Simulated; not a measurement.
**Bands by layer and vacuum level of the (110) face of fcc Ca (8-atom slab)**

Aim: the bands that angle-resolved photoemission would see on the (110) face of fcc Ca (8-atom slab), and the vacuum level.

Main program and level: unnamed code; DFT, PBE, plane-wave PAW, default files, scalar-relativistic.

### Step 1. The structure

It takes space group Fm-3m (No. 225, cubic). Conventional cell: a = 5.588 Å, b = 5.588 Å, c = 5.588 Å, α = 90.00°, β = 90.00°, γ = 90.00°. Nearest to Ca lie 12 Ca at 3.95 Å.

As a file:

```cif
data_structure
_symmetry_space_group_name_H-M 'P 1'
_symmetry_Int_Tables_number 1
_cell_length_a 3.9516
_cell_length_b 3.9516
_cell_length_c 3.9516
_cell_angle_alpha 60.000
_cell_angle_beta 60.000
_cell_angle_gamma 60.000
_cell_volume 43.63
loop_
_atom_site_label
_atom_site_type_symbol
_atom_site_fract_x
_atom_site_fract_y
_atom_site_fract_z
_atom_site_occupancy
Ca1 Ca 0.00000 0.00000 0.00000 1
```

### Step 2. The crystal that the slab is cut from

The crystal itself, as given and without relaxation, is the reference for what the surface changes.

input.yaml

```yaml
crystal:
  lattice:
    - [0.0, 2.7942, 2.7942]
    - [2.7942, 0.0, 2.7942]
    - [2.7942, 2.7942, 0.0]
  atoms:
    - { symbol: Ca, position: [0.0, 0.0, 0.0] }
kpoints:
  mp_grid: { grid: [12, 12, 12] }
scf:
  occupations: { method: fermi_dirac, width: 0.05 }
  n_extra_bands: 12
hamiltonian:
  xc: pbe
  pseudopotentials: { kind: paw }
output:
  forces: true
  stress: true
  efg: { contact_densities: true }
  dos:
    projected: true
    de: 0.05
    e_range: [-30, 12]
    nscf_kmesh: { grid: [18, 18, 18] }
```

Started as:

```sh
dft run input.yaml --threads 4 --pin off --max-ram 12288MiB --backend cpu --events-out ev --progress --plain --runs-dir out
```

Numbers of over 12 decimals in the logs are rounded to 6 here.

What it wrote:

```text
scf.n_extra_bands = 12 over 5 filled bands (N_el = 10.0): the run solves 17 bands
Engine: dft, x86_64-unknown-linux-gnu
Pseudopotentials: kind: paw
Pseudopotential: Ca, paw, valence charge 10, recommended cutoff 420 eV (normal), Ca.paw
Functional definition: PBE
  parameter kappa = 0.804
  parameter beta = 0.066725
  exchange = pbe_x(kappa = kappa, mu = beta*pi^2/3)
  correlation = pbe_c(beta = beta)
Crystal: 1 atoms, lattice volume = 43.632 Å³
Basis set: ecut = 420 eV, 869 PW (Γ), exchange–correlation on 54×54×54 points (8 copies of the dense FFT grid, shifted against one another)
Bands: 17, of which v1, the nominal top of the filled ones, is band 5 counted from 1 (4 counted from 0)
Symmetry: 48 space group operations
Space group: Fm-3m (ITA 225), of the structure as read, at distance tolerance 3.5e-5 Å
k-points: 72 of 1728
Non-local potential: Ca, projectors of the file, l = 0: 3, l = 1: 2, l = 2: 2
PAW form: soft (Blöchl's): semilocal exchange-correlation on the pseudo side does not see the compensation charge
PAW one-centre angular grid: Ca, 110 points (default); XC on 64 Gauss nodes
Initial density: superposition of atomic densities (neutral atoms: chi_scale 0, normalization atom), corrected by the library's trained network
Initial wavefunctions: pseudopotential atomic-orbital guess
Functional: x = pbe(κ = 0.804, μ = 0.219515), c = pbe(β = 0.066725)
SCF iter   1: F=—  HF=-1816.861948 eV  |F-HF|=—  |Δ(HF+E_count)|=         —  Δρ=7.78e-4  dr2=3.38e-4  ethr=1.77e-3  ⟨swp⟩=6.6  Hψ=8446  notcnv=0  defer=96
preconditioner: auto → none  [metal: Δε(μ)=0.023 eV  Ē_g=8.618 eV  σ=0.050 eV  W_gap=0.12  n_scr=8 (ndim 8)  ℏωp=8.0 eV  f_vac=0.000  D(μ)=1.53/eV (n_scr^D=14)  sad-step TF]
SCF iter   2: F=—  HF=-1816.861955 eV  |F-HF|=—  |Δ(HF+E_count)|=   6.90e-6  Δρ=4.61e-4  dr2=1.13e-4  ethr=3.38e-6  ⟨swp⟩=2.1  Hψ=2096  notcnv=0  defer=185
SCF iter   3: F=—  HF=-1816.862011 eV  |F-HF|=—  |Δ(HF+E_count)|=   5.59e-5  Δρ=1.67e-4  dr2=1.78e-5  ethr=1.13e-6  ⟨swp⟩=1.3  Hψ=927  notcnv=0  defer=185
SCF iter   4: F=—  HF=-1816.862003 eV  |F-HF|=—  |Δ(HF+E_count)|=   7.23e-6  Δρ=5.52e-5  dr2=1.49e-6  ethr=1.78e-7  ⟨swp⟩=2.3  Hψ=1267  notcnv=0  defer=185
iter 5 did not close the SCF: its close was put off for the readings that it lacked (scf_convergence_deferred on its scf_iter line)
SCF iter   5: F=-1816.862003 eV  HF=-1816.862003 eV  |F-HF|=3.13e-8  |Δ(HF+E_count)|=   2.94e-7  Δρ=8.44e-6  dr2=4.28e-8  ethr=1.49e-8  ⟨swp⟩=2.0  Hψ=1257  notcnv=0  defer=185
SCF iter   6: F=-1816.862003 eV  HF=-1816.862003 eV  |F-HF|=2.95e-9  |Δ(HF+E_count)|=   1.38e-8  Δρ=2.41e-6  dr2=3.26e-9  ethr=4.28e-10  ⟨swp⟩=6.3  Hψ=5732  notcnv=0
SCF 1 converged in 6 iterations: F = -1816.862003 eV  dr2 = 3.26e-9
  greatest PAW one-centre occupation: 0.996 electrons in one spin orbital (limit 2), on the Ca atom at site 0 (counted from 0), in its partial waves of l = 0
NSCF: frozen V_eff on 195 k-points
SCF converged after 6 iterations
Free energy (F): -1816.862003 eV
Harris-Foulkes:  -1816.862003 eV  (|F-HF|=2.95e-9)
Internal energy: -1816.849813 eV  (E = F + TS)
E sigma→0 (E₀):  -1816.855908 eV
Entropy (-TS):   -0.012190 eV (-12.190 meV/atom)
Fermi energy:    4.714196 eV
--- Per-component energies (eV) ---
  E_band       = -178.141084
  E_kinetic    = 275.169988
  E_local      = -858.645513  (includes V_loc(G=0)·N_el)
  E_nonlocal   = 63.605080
  E_hartree    = 287.680395
  E_xc         = -135.746169
  E_vxc        = -169.184451  (∫ρ·V_xc dr)
  E_paw        = -858.222259  (= ΣΔE_a)
  E_vpaw       = -64.445069  (= ΣTr[D̂ρ^β])
  E_aug_tail   = -0.000006  (compensation charges beyond the density's cutoff)
  E_ewald      = -590.691329
  E_smearing   = -0.012190  (= −TS)
  E_closure    = -0.000000  (closes the sum)
  Σ components = -1816.862003   (vs F -1816.862003, Δ=0.00e0)
--- Forces (eV/Å), atoms counted from 1 ---
  atom   1  Ca     0.00000000     0.00000000     0.00000000
  max |Σ_I F_I| component: 5.75e-32 eV/Å
--- Stress (GPa, compression-positive) ---
       -0.547321      -0.000000      -0.000000
       -0.000000      -0.547321       0.000000
       -0.000000      -0.000000      -0.547321
  P = ⅓ Tr σ = -0.5473 GPa (-5.473 kbar)
--- PAW observables at the nuclei: V_zz in 10²¹ V/m², potentials from the cell's mean, atoms counted from 1 ---
  atom   1  Ca V_zz =    -0.000000   η = 0.0000   by run symmetry: forbidden
            electrostatic potential = -2209.250102 V   contact ρ = 41260.718143 e/Å³
--- Band table (eV; the first three rows and the last of 72) ---
  k-point 0: bands = [... 1 lower, -18.3114, -18.3114, -18.3114, 0.7526, 7.0044, 7.0044, 7.0044, 8.0304, ... 8 higher]
  k-point 1: bands = [... 1 lower, -18.3196, -18.3125, -18.3125, 0.8679, 6.8813, 7.0474, 7.0474, 7.9935, ... 8 higher]
  k-point 2: bands = [... 1 lower, -18.3421, -18.3156, -18.3156, 1.2064, 6.5573, 7.1320, 7.1320, 7.9453, ... 8 higher]
  k-point 71: bands = [... 1 lower, -18.3911, -18.3911, -18.3571, 4.9335, 5.3944, 5.3944, 7.1960, 8.8630, ... 8 higher]
```

It took 1.4 s on 4 threads of Intel Xeon 6975P-C (Granite Rapids), shared host; peak memory 0.41 GiB; 4.3 s of CPU time.

The column dr2 measures how far the density is from self-consistency, as an energy; F and HF (Harris–Foulkes) agree once it is small.

Numbers from this step:

```yaml
free_energy: -1816.8620 eV
energy_at_zero_smearing: -1816.8559 eV
smearing_term_ts: 0.01219 eV
fermi_energy: 4.714 eV
symmetry_operations: 48
pressure: -0.5473 GPa
zero_of_energy: Fermi level
share_of_occupied_states_in_no_projected_shell: 0.0633 of the occupied states in the window
dos_at_the_fermi_level: 1.498 states/eV/cell
```

The DOS has structure finer than the step of the table below, so its rows give means over 2 eV, whole bins alone (the curve runs from -24.6 to 12.0 eV). Peaks (eV: height): total -23.0: 34.8, 3.9: 4.37; Ca 3d* 0.9: 2.85, 2.7: 3.40, 3.9: 4.34, 10.2: 1.92; Ca 4s -0.9: 0.638, 0.5: 0.186, 4.3: 0.272, 4.9: 0.305; Ca 4p -1.8: 0.00393, 4.3: 6.4e-4; Ca 3p -23.0: 34.8.

* holds the states left over by the projection beside any projected weight of its own. Table of DOS by E, zero at the Fermi level; means over each step; values in states/eV/cell:

```csv
E (eV),total,Ca 3d*,Ca 4s,Ca 4p,Ca 3p
-22,0.652,0,2.4e-4,0,0.652
-20,0,0,0,0,0
-18,0,0,0,0,0
-16,0,0,0,0,0
-14,0,0,0,0,0
-12,0,0,0,0,0
-10,0,0,0,0,0
-8,0,0,0,0,0
-6,0,0,0,0,0
-4,0.0785,4.3e-4,0.0777,4.5e-4,0
-2,0.459,0.0355,0.420,0.00340,0
0,1.39,1.10,0.292,9.0e-4,0
2,1.98,1.96,0.0205,7.8e-5,0
4,2.30,2.21,0.0921,1.5e-4,0
6,1.14,1.06,0.0786,1.3e-4,0
8,1.16,1.16,0.00536,2.9e-5,0
10,1.34,1.33,0.00316,2.0e-5,0
```

Recipe: projected DOS times atomic cross section and asymmetry factor (linear light, 0° from the polarisation), occupied states only, Fermi edge at 77 K, a Lorentzian width of 0.2 eV growing by 0.03 eV per eV of binding energy, and a resolution of 0.45 eV. Curves are cut 10 eV under the photon energy, above any shell that the free atom's threshold puts out of reach, or at the lower edge of the window: 11.2 eV at 21.2 eV, 24.6 eV at 150 eV, 24.6 eV at 1486.7 eV, 24.6 eV at 2984.3 eV and 24.6 eV at 5950 eV. Matrix elements of the solid and inelastic losses aren't modelled, nor non-dipole terms, which matter above 3 keV.

Share of each shell in the spectrum's area (%), by photon energy:

```csv
shell,21.2 eV,150 eV,1486.7 eV,2984.3 eV,5950 eV
Ca 4s,13.7,1.9,4.6,8.9,17.5
Ca 3p,0.0,94.6,95.2,91.0,82.4
Ca 3d*,86.2,3.5,0.2,0.1,0.0
```

At the Fermi level the DOS is 1.50 states/eV a cell.

### Step 3. Relaxation

System of this step: Ca. The cell holds 8 atoms: 8 Ca. Cell: a = 5.588 Å, b = 3.952 Å, c = 29.831 Å, α = 90.0°, β = 90.0°, γ = 90.0°. It derives from Ca. How the cell was made: stoichiometric; both faces alike. Regions: L1, 1 atom (1 Ca); L2, 1 atom (1 Ca); L3, 1 atom (1 Ca); mid, 2 atoms (2 Ca); rest, 3 atoms (3 Ca). Vacuum lies along c.

The cut or typed positions aren't at rest, and spectra shift with geometry, so the relaxation comes first. 2 atoms are held to stand for the bulk.

input.yaml

```yaml
crystal:
  lattice:
    - [5.5884, 0.0, 0.0]
    - [0.0, 3.951595536, 0.0]
    - [0.0, 0.0, 29.8305843759]
  atoms:
    - { symbol: Ca, position: [1.0, 0.0, 0.731818864] }
    - { symbol: Ca, position: [0.5, 0.5, 0.665584903] }
    - { symbol: Ca, position: [1.0, 0.0, 0.599350942] }
    - { symbol: Ca, position: [0.5, 0.5, 0.533116981] }
    - { symbol: Ca, position: [1.0, 0.0, 0.466883019] }
    - { symbol: Ca, position: [0.5, 0.5, 0.400649058] }
    - { symbol: Ca, position: [1.0, 0.0, 0.334415097] }
    - { symbol: Ca, position: [0.5, 0.5, 0.268181136] }
kpoints:
  mp_grid: { grid: [6, 8, 1] }
scf:
  occupations: { method: fermi_dirac, width: 0.05 }
  n_extra_bands: 8
hamiltonian:
  xc: pbe
  pseudopotentials: { kind: paw }
output:
  forces: true
  write_potential: true
  volumetric_format: []
relax:
  f_tol: 0.03
  max_steps: 45
  constraints: [{ sites: [3, 4] }]
```

What it wrote:

```text
[...]
Crystal: 8 atoms, lattice volume = 658.752 Å³
Basis set: ecut = 420 eV, 12941 PW (Γ), exchange–correlation on 80×54×400 points (8 copies of the dense FFT grid, shifted against one another)
Bands: 48, of which v1, the nominal top of the filled ones, is band 40 counted from 1 (39 counted from 0)
Symmetry: 8 space group operations
[...]
k-points: 20 of 48
[...]
SCF iter   1: F=—  HF=-14533.484012 eV  |F-HF|=—  |Δ(HF+E_count)|=         —  Δρ=2.43e-3  dr2=2.62e0  ethr=1.77e-3  ⟨swp⟩=16.8  Hψ=5770  notcnv=0
[...]
SCF iter   6: F=-14533.410680 eV  HF=-14533.410681 eV  |F-HF|=1.00e-6  |Δ(HF+E_count)|=   3.05e-5  Δρ=1.92e-5  dr2=5.44e-6  ethr=2.81e-8  ⟨swp⟩=17.4  Hψ=10012  notcnv=0
SCF 1 converged in 6 iterations: F = -14533.410680 eV  dr2 = 5.44e-6
[...]
relax step   1: F+E_penalty+E_count = -14533.41068002 eV  Δ(F+E_penalty+E_count) = +0.000e0 eV  max|allowed force component| = 1.323e-1 eV/Å  Δτ_max = 0.0000 Å  (6 SCF iters, dr2 threshold 2.25e-5 eV, accepted)
[...]
iter 1 solved again at ethr=2.99e-4 eV; its pass at ethr=3.10e-3 eV (dr2=2.39e-1 eV) is discarded
SCF iter   1: F=—  HF=-14533.433366 eV  |F-HF|=—  |Δ(HF+E_count)|=         —  Δρ=1.04e-3  dr2=1.08e-1  ethr=2.99e-4  ⟨swp⟩=1.4  Hψ=3279  notcnv=0  defer=1
eigensolver tolerance schedule: the retry pair's looser diagonalisation over-reported the residual by 1.22 of it (diagonalisation noise at 0.15 of the residual, at the tolerance the schedule requests for it); recorded, not acted on — ethr = c·dr2/N_el stays at c = 1.0e-1
[...]
SCF iter   2: F=—  HF=-14533.428804 eV  |F-HF|=—  |Δ(HF+E_count)|=   4.56e-3  Δρ=4.65e-4  dr2=3.32e-3  ethr=1.35e-4  ⟨swp⟩=2.5  Hψ=1164  notcnv=0
[...]
SCF iter   6: F=-14533.428471 eV  HF=-14533.428470 eV  |F-HF|=2.90e-7  |Δ(HF+E_count)|=   2.55e-6  Δρ=7.44e-6  dr2=8.06e-7  ethr=1.37e-9  ⟨swp⟩=13.2  Hψ=8412  notcnv=0
SCF 2 converged in 6 iterations: F = -14533.428471 eV  dr2 = 8.06e-7
relax step   2: F+E_penalty+E_count = -14533.42847066 eV  Δ(F+E_penalty+E_count) = -1.779e-2 eV  max|allowed force component| = 8.297e-2 eV/Å  Δτ_max = 0.0883 Å  (6 SCF iters, dr2 threshold 1.09e-6 eV, accepted)
SCF iter   1: F=—  HF=-14533.441650 eV  |F-HF|=—  |Δ(HF+E_count)|=         —  Δρ=1.35e-3  dr2=1.66e-1  ethr=2.23e-3  ⟨swp⟩=6.3  Hψ=2491  notcnv=0
[...]
SCF iter   8: F=-14533.436853 eV  HF=-14533.436853 eV  |F-HF|=3.44e-8  |Δ(HF+E_count)|=   8.24e-8  Δρ=2.13e-6  dr2=6.85e-8  ethr=1.25e-10  ⟨swp⟩=12.5  Hψ=6763  notcnv=0
SCF 3 converged in 8 iterations: F = -14533.436853 eV  dr2 = 6.85e-8
relax step   3: F+E_penalty+E_count = -14533.43685335 eV  Δ(F+E_penalty+E_count) = -8.383e-3 eV  max|allowed force component| = 1.919e-2 eV/Å  Δτ_max = 0.1220 Å  (8 SCF iters, accepted)
NSCF: frozen V_eff on 20 k-points
the band table was solved once a step of the walk had ended and its energy, with any forces and stress, was formed, with the checks that follow a solve (5268 applications of the Hamiltonian). They found nothing against the state; the energy, forces and stress were not computed again (output.eigenvalues in the input reference)
WARN: The output density's exchange-correlation potential varies sharply where the density is thin. Do not read a vacuum level from v_tot or v_xc, or from such a field of the output density. On a cell that repeats whose density bears no net charge and no dipole along the vacuum's axis use v_es (v_loc + v_h of the components); under efield.dipole_correction with no amplitude use v_es + v_field, which holds any externa [...]
SCF converged after 8 iterations
Free energy (F): -14533.436853 eV
[...]
Internal energy: -14533.330620 eV  (E = F + TS)
E sigma→0 (E₀):  -14533.383737 eV
Entropy (-TS):   -0.106233 eV (-13.279 meV/atom)
Fermi energy:    1.268357 eV
[...]
--- Forces (eV/Å), atoms counted from 1 ---
  atom   1  Ca     0.00000000     0.00000000     0.01554456
  atom   2  Ca     0.00000000     0.00000000     0.00122021
  atom   3  Ca     0.00000000     0.00000000    -0.01919329
  atom   4  Ca     0.00000000     0.00000000    -0.05028999
  atom   5  Ca     0.00000000     0.00000000     0.05028999
  atom   6  Ca     0.00000000     0.00000000     0.01919329
  atom   7  Ca     0.00000000     0.00000000    -0.00122021
  atom   8  Ca     0.00000000     0.00000000    -0.01554456
  max |Σ_I F_I| component: 6.94e-18 eV/Å
--- Band table (eV; the first three rows and the last of 20) ---
  k-point 0: bands = [... 36 lower, 0.0728, 0.8572, 0.9241, 1.1752, 1.5109, 1.6190, 1.8464, 1.9705, ... 4 higher]
  k-point 1: bands = [... 36 lower, 0.2078, 0.9791, 1.0387, 1.2643, 1.6044, 1.6787, 1.8701, 1.9332, ... 4 higher]
  k-point 2: bands = [... 36 lower, 0.5608, 1.2136, 1.3073, 1.4000, 1.7039, 1.7643, 1.8382, 1.8643, ... 4 higher]
  k-point 19: bands = [... 36 lower, 1.0388, 1.0388, 1.1033, 1.1033, 1.2725, 1.2725, 1.3057, 1.3057, ... 4 higher]
--- Relaxed structure (3 steps of the walk, 3 accepted, 0 SCFs on fresh bases) ---
  F+E_penalty+E_count = -14533.43685335 eV   max|allowed force component| = 1.919e-2 eV/Å
  atoms:
    - { symbol: Ca, position: [1.0, 0, 0.724770] }
    - { symbol: Ca, position: [0.5, 0.5, 0.662071] }
    - { symbol: Ca, position: [1.0, 0, 0.598326] }
    - { symbol: Ca, position: [0.5, 0.5, 0.533117] }
    - { symbol: Ca, position: [1.0, 0.0, 0.466883] }
    - { symbol: Ca, position: [0.5, 0.5, 0.401674] }
    - { symbol: Ca, position: [1.0, 0, 0.337929] }
    - { symbol: Ca, position: [0.5, 0.5, 0.275230] }
```

Run time: 24 s. Hardware: 4 threads; peak memory 1.3 GiB; 88 s of CPU time.

Step by step:

```csv
step,energy less that of the first step (eV),largest force component (eV/Å)
1,0.0000,0.1323
2,-0.0178,0.0830
3,-0.0262,0.0192
```

The run keeps the 8 symmetry operations that it works with, so distortions that break them were not tested.

The atoms that moved most (Å):

```csv
atom,dx,dy,dz,length
Ca1,0.000,0.000,-0.210,0.210
Ca8,0.000,0.000,0.210,0.210
Ca2,0.000,0.000,-0.105,0.105
Ca7,0.000,0.000,0.105,0.105
Ca3,0.000,0.000,-0.031,0.031
Ca6,0.000,0.000,0.031,0.031
```

Numbers from this step:

```
free energy               : -14533.4369 eV
energy at zero smearing   : -14533.3837 eV
smearing term TS          : 0.1062 eV
Fermi energy              : 1.268 eV
symmetry operations       : 8
work function, upper face : 2.799 eV
work function, lower face : 2.799 eV
```

The relaxation ends 3.3 meV an atom lower, with a largest force component of 0.019 eV/Å on the free atoms.

(Continued in part 2 of 3.)

[Logs are printed without paths, hosts, clocks, repeated set-up lines and the standing remarks that a program may print on its own settings, such as how far it seeks lower states.]

[Hosts, paths, dates, database ids (printed as entryN), source tags and the programs' standing remarks are cut or masked in the printed files.]

[Maps of the electrostatic potential energy from the program leave out the sawtooth potential of an applied field or a dipole correction, so their vacuum need not be flat; work functions include it.]
